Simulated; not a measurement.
# The vacancy V_N in AlN (F-43m) at charge 0

Wanted: the geometry of V_N at charge 0 in AlN (F-43m), and the states that it brings. We take a cell of 54 host atoms with 1 N taken out.

Method: plane-wave PAW DFT, r2SCAN and PBEsol; relaxation and single points of a defect supercell.

Most raw output is cut from this account.

## (1) Starting point

The cell holds 53 atoms: 27 Al and 26 N. Cell: a = 9.269 Å, b = 9.269 Å, c = 9.269 Å, α = 60.0°, β = 60.0°, γ = 60.0°. It derives from AlN (space group F-43m). Nearest the centre at fractional (0.417, 0.417, 0.417): Al28 at 1.89 Å, Al32 at 1.89 Å, Al44 at 1.89 Å, Al27 at 1.89 Å, N24 at 3.09 Å, N29 at 3.09 Å, N31 at 3.09 Å, N12 at 3.09 Å.

Coordinates:

```xyz
53
Lattice="0.0000 6.5542 6.5542 6.5542 0.0000 6.5542 6.5542 6.5542 0.0000" Properties=species:S:1:pos:R:3 pbc="T T T"
Al    0.0000    0.0000    0.0000
N     1.0924    1.0924    1.0924
Al    2.1847    2.1847    0.0000
N     3.2771    3.2771    1.0924
Al    4.3695    4.3695    0.0000
N     5.4618    5.4618    1.0924
Al    2.1847    0.0000    2.1847
N     3.2771    1.0924    3.2771
Al    4.3695    2.1847    2.1847
N     5.4618    3.2771    3.2771
Al    6.5542    4.3695    2.1847
N     7.6466    5.4618    3.2771
Al    4.3695    0.0000    4.3695
N     5.4618    1.0924    5.4618
Al    6.5542    2.1847    4.3695
N     7.6466    3.2771    5.4618
Al    8.7389    4.3695    4.3695
N     9.8313    5.4618    5.4618
Al    0.0000    2.1847    2.1847
N     1.0924    3.2771    3.2771
Al    2.1847    4.3695    2.1847
N     3.2771    5.4618    3.2771
Al    4.3695    6.5542    2.1847
N     5.4618    7.6466    3.2771
Al    2.1847    2.1847    4.3695
N     3.2771    3.2771    5.4618
Al    4.3695    4.3695    4.3695
Al    6.5542    6.5542    4.3695
N     7.6466    7.6466    5.4618
Al    4.3695    2.1847    6.5542
N     5.4618    3.2771    7.6466
Al    6.5542    4.3695    6.5542
N     7.6466    5.4618    7.6466
Al    8.7389    6.5542    6.5542
N     9.8313    7.6466    7.6466
Al    0.0000    4.3695    4.3695
N     1.0924    5.4618    5.4618
Al    2.1847    6.5542    4.3695
N     3.2771    7.6466    5.4618
Al    4.3695    8.7389    4.3695
N     5.4618    9.8313    5.4618
Al    2.1847    4.3695    6.5542
N     3.2771    5.4618    7.6466
Al    4.3695    6.5542    6.5542
N     5.4618    7.6466    7.6466
Al    6.5542    8.7389    6.5542
N     7.6466    9.8313    7.6466
Al    4.3695    4.3695    8.7389
N     5.4618    5.4618    9.8313
Al    6.5542    6.5542    8.7389
N     7.6466    7.6466    9.8313
Al    8.7389    8.7389    8.7389
N     9.8313    9.8313    9.8313
```

Screening for the image-charge correction: ε∞ = 4.64, ε0 = 8.51, computed on the host (DFPT, PBEsol, on the r2SCAN cell), and a cell off the functional's own equilibrium shifts the ionic part.

The cell's shortest repeat is 9.3 Å.

Spin is on, and the cell's moment is fixed at 1 μB.

## (2) Relaxing the atoms, r2SCAN

Each atom starts 0.05 Å or so off its site in a random direction: a symmetric start keeps its symmetry, and would miss off-centre moves and Jahn–Teller distortions. Forces are taken at one point at (¼, ¼, ¼). The electron count is odd, so at least one spin is unpaired; this run locks the moment at 1 μB.

Contents of q0_M1.relax/input.yaml:

```yaml
crystal:
  lattice:
    - [0.0, 2.18472995, 2.18472995]
    - [2.18472995, 0.0, 2.18472995]
    - [2.18472995, 2.18472995, 0.0]
  atoms:
    - { symbol: Al, position: [0.0, 0.0, 0.0] }
    - { symbol: "N", position: [0.25, 0.25, 0.25] }
  supercell: [3, 3, 3]
  defects: [{ vacancy: 27 }]
basis:
  ecutwfc: 500
  xc_grid: 2
hamiltonian:
  xc: r2scan
  pseudopotentials: { kind: paw, paw: { folder: soft_1 } }
kpoints:
  mp_grid: { grid: [1, 1, 1], shift: [0.25, 0.25, 0.25] }
magnetization:
  spin_polarized: true
  initial_magnetization: 1
  spin_locking: { lock_magnetization: hard }
scf:
  occupations: { method: fixed }
  max_iter: 80
output:
  forces: true
  charged_corrections: { epsilon: 4.64, static_epsilon: 8.51 }
relax:
  f_tol: 0.02
  max_steps: 80
  random_displacement: { amplitude: 0.05, seed: 1736 }
checkpoint:
  write: "../q0_M1.relax.run"
  compress: false
  write_wavefunctions: true
  write_every: 100000
```

Started as:

```
$ dft run input.yaml --threads 4 --pin off --max-ram 7536MiB --backend cpu --events-out ev --progress --plain --runs-dir out
```

It took 3.1 min on 4 threads of Intel Xeon Platinum 8259CL at 2.50GHz (Skylake/Cascade Lake), shared host; peak memory 1.8 GiB.

Step by step:

```
step  energy less that of the first step (eV)  largest force component (eV/Å)
   1                                   0.0000                          1.7702
   2                                  -1.1452                          1.1370
   3                                  -1.4180                          1.1046
   4                                  -1.6040                          0.1321
   5                                  -1.6134                          0.0648
   6                                  -1.6154                          0.0303
   7                                  -1.6162                          0.0149
```

The atoms that moved most (Å, from the sites as typed, ahead of the random displacement, the mean shift of all atoms taken out):

| atom | dx | dy | dz | length |
| --- | --- | --- | --- | --- |
| Al27 | -0.089 | 0.025 | 0.025 | 0.095 |
| Al32 | 0.063 | 0.051 | -0.027 | 0.086 |
| Al28 | 0.064 | -0.026 | 0.050 | 0.085 |
| Al44 | -0.044 | -0.050 | -0.050 | 0.084 |
| N10 | -0.025 | 0.028 | 0.028 | 0.046 |
| N24 | 0.017 | -0.027 | 0.031 | 0.044 |
| N31 | 0.017 | 0.031 | -0.027 | 0.044 |
| N45 | -0.014 | -0.028 | -0.027 | 0.041 |

The largest force component ends at 0.0149 eV/Å, within the tolerance of 0.02 eV/Å. The energy fell by 1.62 eV, counted from the randomly displaced start.

Neighbours of the ideal centre at the end:

```
atom  distance (Å)
Al44         1.863
Al28         1.885
Al32         1.889
Al27         1.912
 N24         3.046
 N10         3.047
 N31         3.052
 N45         3.055
 N12         3.100
 N16         3.104
 N39         3.104
 N43         3.107
```

## (3) Levels and charges at this geometry

Defect states can disperse in a cell of this size, so the energy is taken again at a 2×2×2 shifted mesh, on the relaxed structure. This run also reports how far each state near the gap is spread, and the spin density at the nuclei.

The sampling is now a 2×2×2 shifted mesh.

Contents of q0_M1.point/input.yaml:

```yaml
crystal:
  checkpoint: "../q0_M1.relax.run"
  host: checkpoint
basis:
  ecutwfc: 500
  xc_grid: 2
hamiltonian:
  xc: r2scan
  pseudopotentials: { kind: paw, paw: { folder: soft_1 } }
kpoints:
  mp_grid: { grid: [2, 2, 2], shift: [0.5, 0.5, 0.5] }
magnetization:
  spin_polarized: true
  initial_magnetization: 1
  spin_locking: { lock_magnetization: hard }
scf:
  occupations: { method: fermi_dirac, width: 0.01 }
  max_iter: 80
output:
  forces: true
  eigenvalues: true
  charged_corrections:
    epsilon: 4.64
    static_epsilon: 8.51
    defect_position: [0.416667, 0.416667, 0.416667]
  eigenstates: { localisation: true }
  populations: true
  efg: {}
checkpoint:
  read: "../q0_M1.relax.run"
  write: "../q0_M1.point.run"
  compress: false
  write_wavefunctions: false
  write_every: 100000
```

The job ended after 2.1 min (4 threads; peak memory 2.9 GiB).

Under r2SCAN at a 2×2×2 shifted mesh the largest force component on this structure is 0.14 eV/Å, so it isn't at rest in these settings.

From eigenstates.tsv, first k-point; energies on the run's zero. The participation number counts the atoms that a state is spread over, of 53; bands count from 0.

```csv
spin,band,energy (eV),occupation,participation,largest share on,share
down,99,6.205,1.00,30.2,N24,0.05
down,100,6.261,1.00,29.9,N53,0.06
down,101,6.268,1.00,29.4,N53,0.07
down,102,6.471,1.00,29.6,N35,0.06
down,103,6.474,1.00,28.3,N51,0.06
down,104,6.903,1.00,11.7,Al44,0.14
down,105,11.056,0.00,16.3,Al27,0.17
down,106,11.518,0.00,14.8,Al28,0.14
down,107,11.636,0.00,26.4,Al44,0.10
down,108,11.731,0.00,41.7,Al44,0.07
down,109,11.774,0.00,46.2,Al28,0.04
up,100,6.244,1.00,30.5,N53,0.06
up,101,6.257,1.00,29.4,N53,0.07
up,102,6.461,1.00,29.3,N35,0.06
up,103,6.463,1.00,27.8,N51,0.06
up,104,6.643,1.00,14.2,Al44,0.12
up,105,10.069,1.00,12.5,Al27,0.15
up,106,11.287,0.00,17.0,Al44,0.15
up,107,11.459,0.00,37.2,Al27,0.07
up,108,11.568,0.00,16.6,Al28,0.13
up,109,11.767,0.00,44.3,Al28,0.05
up,110,11.787,0.00,47.8,Al27,0.03
```

Under r2SCAN at the first k-point of a 2×2×2 shifted mesh, the highest filled state is spin up, spread over 12 of 53 atoms, and the lowest empty one, 0.99 eV above it, is spin down, spread over 16 of 53 atoms.

Löwdin populations of the atoms near the centre, and their excess over far atoms of the same element, which can also hold differences between inequivalent host sites (the log counts sites from 0):

```csv
atom,distance from the centre (Å),electrons,excess
Al44,1.86,2.163,0.272
Al28,1.89,2.156,0.265
Al32,1.89,2.156,0.265
Al27,1.91,2.149,0.258
N24,3.05,6.024,-0.023
N10,3.05,6.026,-0.022
N31,3.05,6.024,-0.023
N45,3.06,6.026,-0.022
```

The atoms' spheres hold 0.29 of the 1 μB, none over 0.03 μB.

Contact couplings A = (2/3) μ0 ge μB gN μN ρs / (2S h), for each element's most abundant magnetic isotope:

```csv
atom,isotope,distance from the centre (Å),contact spin density (e/Å³),A (MHz)
Al27,27Al,1.91,1.00,173.1
Al32,27Al,1.89,0.863,149.0
Al28,27Al,1.89,0.862,148.9
Al44,27Al,1.86,0.714,123.3
Al7,27Al,4.76,0.124,21.4
Al3,27Al,4.76,0.124,21.4
Al25,27Al,4.76,0.114,19.7
Al21,27Al,4.76,0.114,19.7
N26,14N,3.13,0.344,16.4
N22,14N,3.12,0.343,16.4
```

## (4) Single point, PBEsol

PBEsol on the same structure is run to see how far the result rests on the functional, though not on the errors that semilocal functionals share. This run also reports how far each state near the gap is spread, and the spin density at the nuclei.

q0_M1.pbesol/input.yaml, as its differences from q0_M1.point/input.yaml of step 3:

```diff
@@ -4,7 +4,7 @@
 basis:
-  ecutwfc: 500
+  ecutwfc: 420
   xc_grid: 2
 hamiltonian:
-  xc: r2scan
-  pseudopotentials: { kind: paw, paw: { folder: soft_1 } }
+  xc: pbesol
+  pseudopotentials: { kind: paw, paw: { folder: soft_1 }, xc_functional: pbe }
 kpoints:
@@ -29,4 +29,3 @@
 checkpoint:
-  read: "../q0_M1.relax.run"
-  write: "../q0_M1.point.run"
+  write: "../q0_M1.pbesol.run"
   compress: false
```

It took 61 s on 4 threads; peak memory 2.1 GiB; 3.7 min of CPU time.

Under PBEsol at a 2×2×2 shifted mesh the largest force component on this structure is 0.28 eV/Å, so it isn't at rest in these settings.

Under PBEsol at the first k-point of a 2×2×2 shifted mesh, the highest filled state is spin up, spread over 14 of 53 atoms, and the lowest empty one, 0.47 eV above it, is spin down, spread over 18 of 53 atoms.

The atoms' spheres hold 0.25 of the 1 μB, none over 0.03 μB.

Contact couplings A = (2/3) μ0 ge μB gN μN ρs / (2S h), for each element's most abundant magnetic isotope:

```csv
atom,isotope,distance from the centre (Å),contact spin density (e/Å³),A (MHz)
Al27,27Al,1.91,0.812,140.2
Al32,27Al,1.89,0.739,127.7
Al28,27Al,1.89,0.738,127.5
Al44,27Al,1.86,0.647,111.7
Al7,27Al,4.76,0.129,22.2
```

From the caveats of place-levels on the r2SCAN run of this state at a 2×2×2 shifted mesh, each cut to its opening words:

- charge 0 (1 μB): flagged: stability check not made

## (5) Outcome

| Item | Value |
| --- | --- |
| charge | 0 |
| total moment | 1.00 μB, locked in the input |
| energy gained in the first finished relaxation of this state as set up | 1.62 eV, from the randomly displaced start |
| largest displacement from the ideal sites (r2SCAN) | 0.10 Å |
| atoms nearest to the centre (r2SCAN) | Al 1.86, Al 1.89, Al 1.89, Al 1.91, N 3.05, N 3.05, N 3.05, N 3.06, N 3.10, N 3.10, N 3.10 Å |
| highest filled state at the first k-point (r2SCAN, 2×2×2 shifted mesh) | spin up, spread over 12 of 53 atoms |
| lowest empty state at the first k-point (r2SCAN, 2×2×2 shifted mesh) | 0.99 eV above it, spin down, spread over 16 of 53 atoms |
| largest contact hyperfine coupling (r2SCAN, 2×2×2 shifted mesh) | 173 MHz (27Al, Al27) |
| highest filled state at the first k-point (PBEsol, 2×2×2 shifted mesh) | spin up, spread over 14 of 53 atoms |
| lowest empty state at the first k-point (PBEsol, 2×2×2 shifted mesh) | 0.47 eV above it, spin down, spread over 18 of 53 atoms |

What this shows: At charge 0 the cell relaxes by 1.62 eV from its start (a figure that depends in part on that start) in its first finished relaxation; after the last one (r2SCAN) atoms stand up to 0.10 Å from the ideal sites; at the first k-point (r2SCAN, 2×2×2 shifted mesh) the highest filled state is spread over 12 of 53 atoms and the lowest empty one lies 0.99 eV above it. place-levels (r2SCAN) holds charge 0 at 1 μB, and puts (+1/0) at 3.59 eV and (0/−1) at 4.34 eV above the valence top, with a gap of 3.92 eV. The energy fell by 1.616 eV from the randomly displaced start; against the sites as typed, Al27 ends farthest off, by 0.10 Å, once the mean shift is taken out. Under r2SCAN at a 2×2×2 shifted mesh the largest force component on this structure is 0.14 eV/Å, so it isn't at rest in these settings. What this leaves open (r2SCAN results): r2SCAN makes the gap too small and tends to spread out bound carriers; force components of up to 0.14 eV/Å remain in a run at the final settings.

[Logs are printed without paths, hosts, clocks, repeated set-up lines and the standing remarks that a program may print on its own settings, such as how far it seeks lower states.]

[Hosts, paths, dates, database ids (printed as entryN), source tags and the programs' standing remarks are cut or masked in the printed files.]

[A defect's name tells the site on which it was built; relaxed atoms can leave that site.]

[For some hosts the program warned that the k-mesh of the response run may be too coarse for force constants and the static dielectric constant; such warnings are not shown here.]
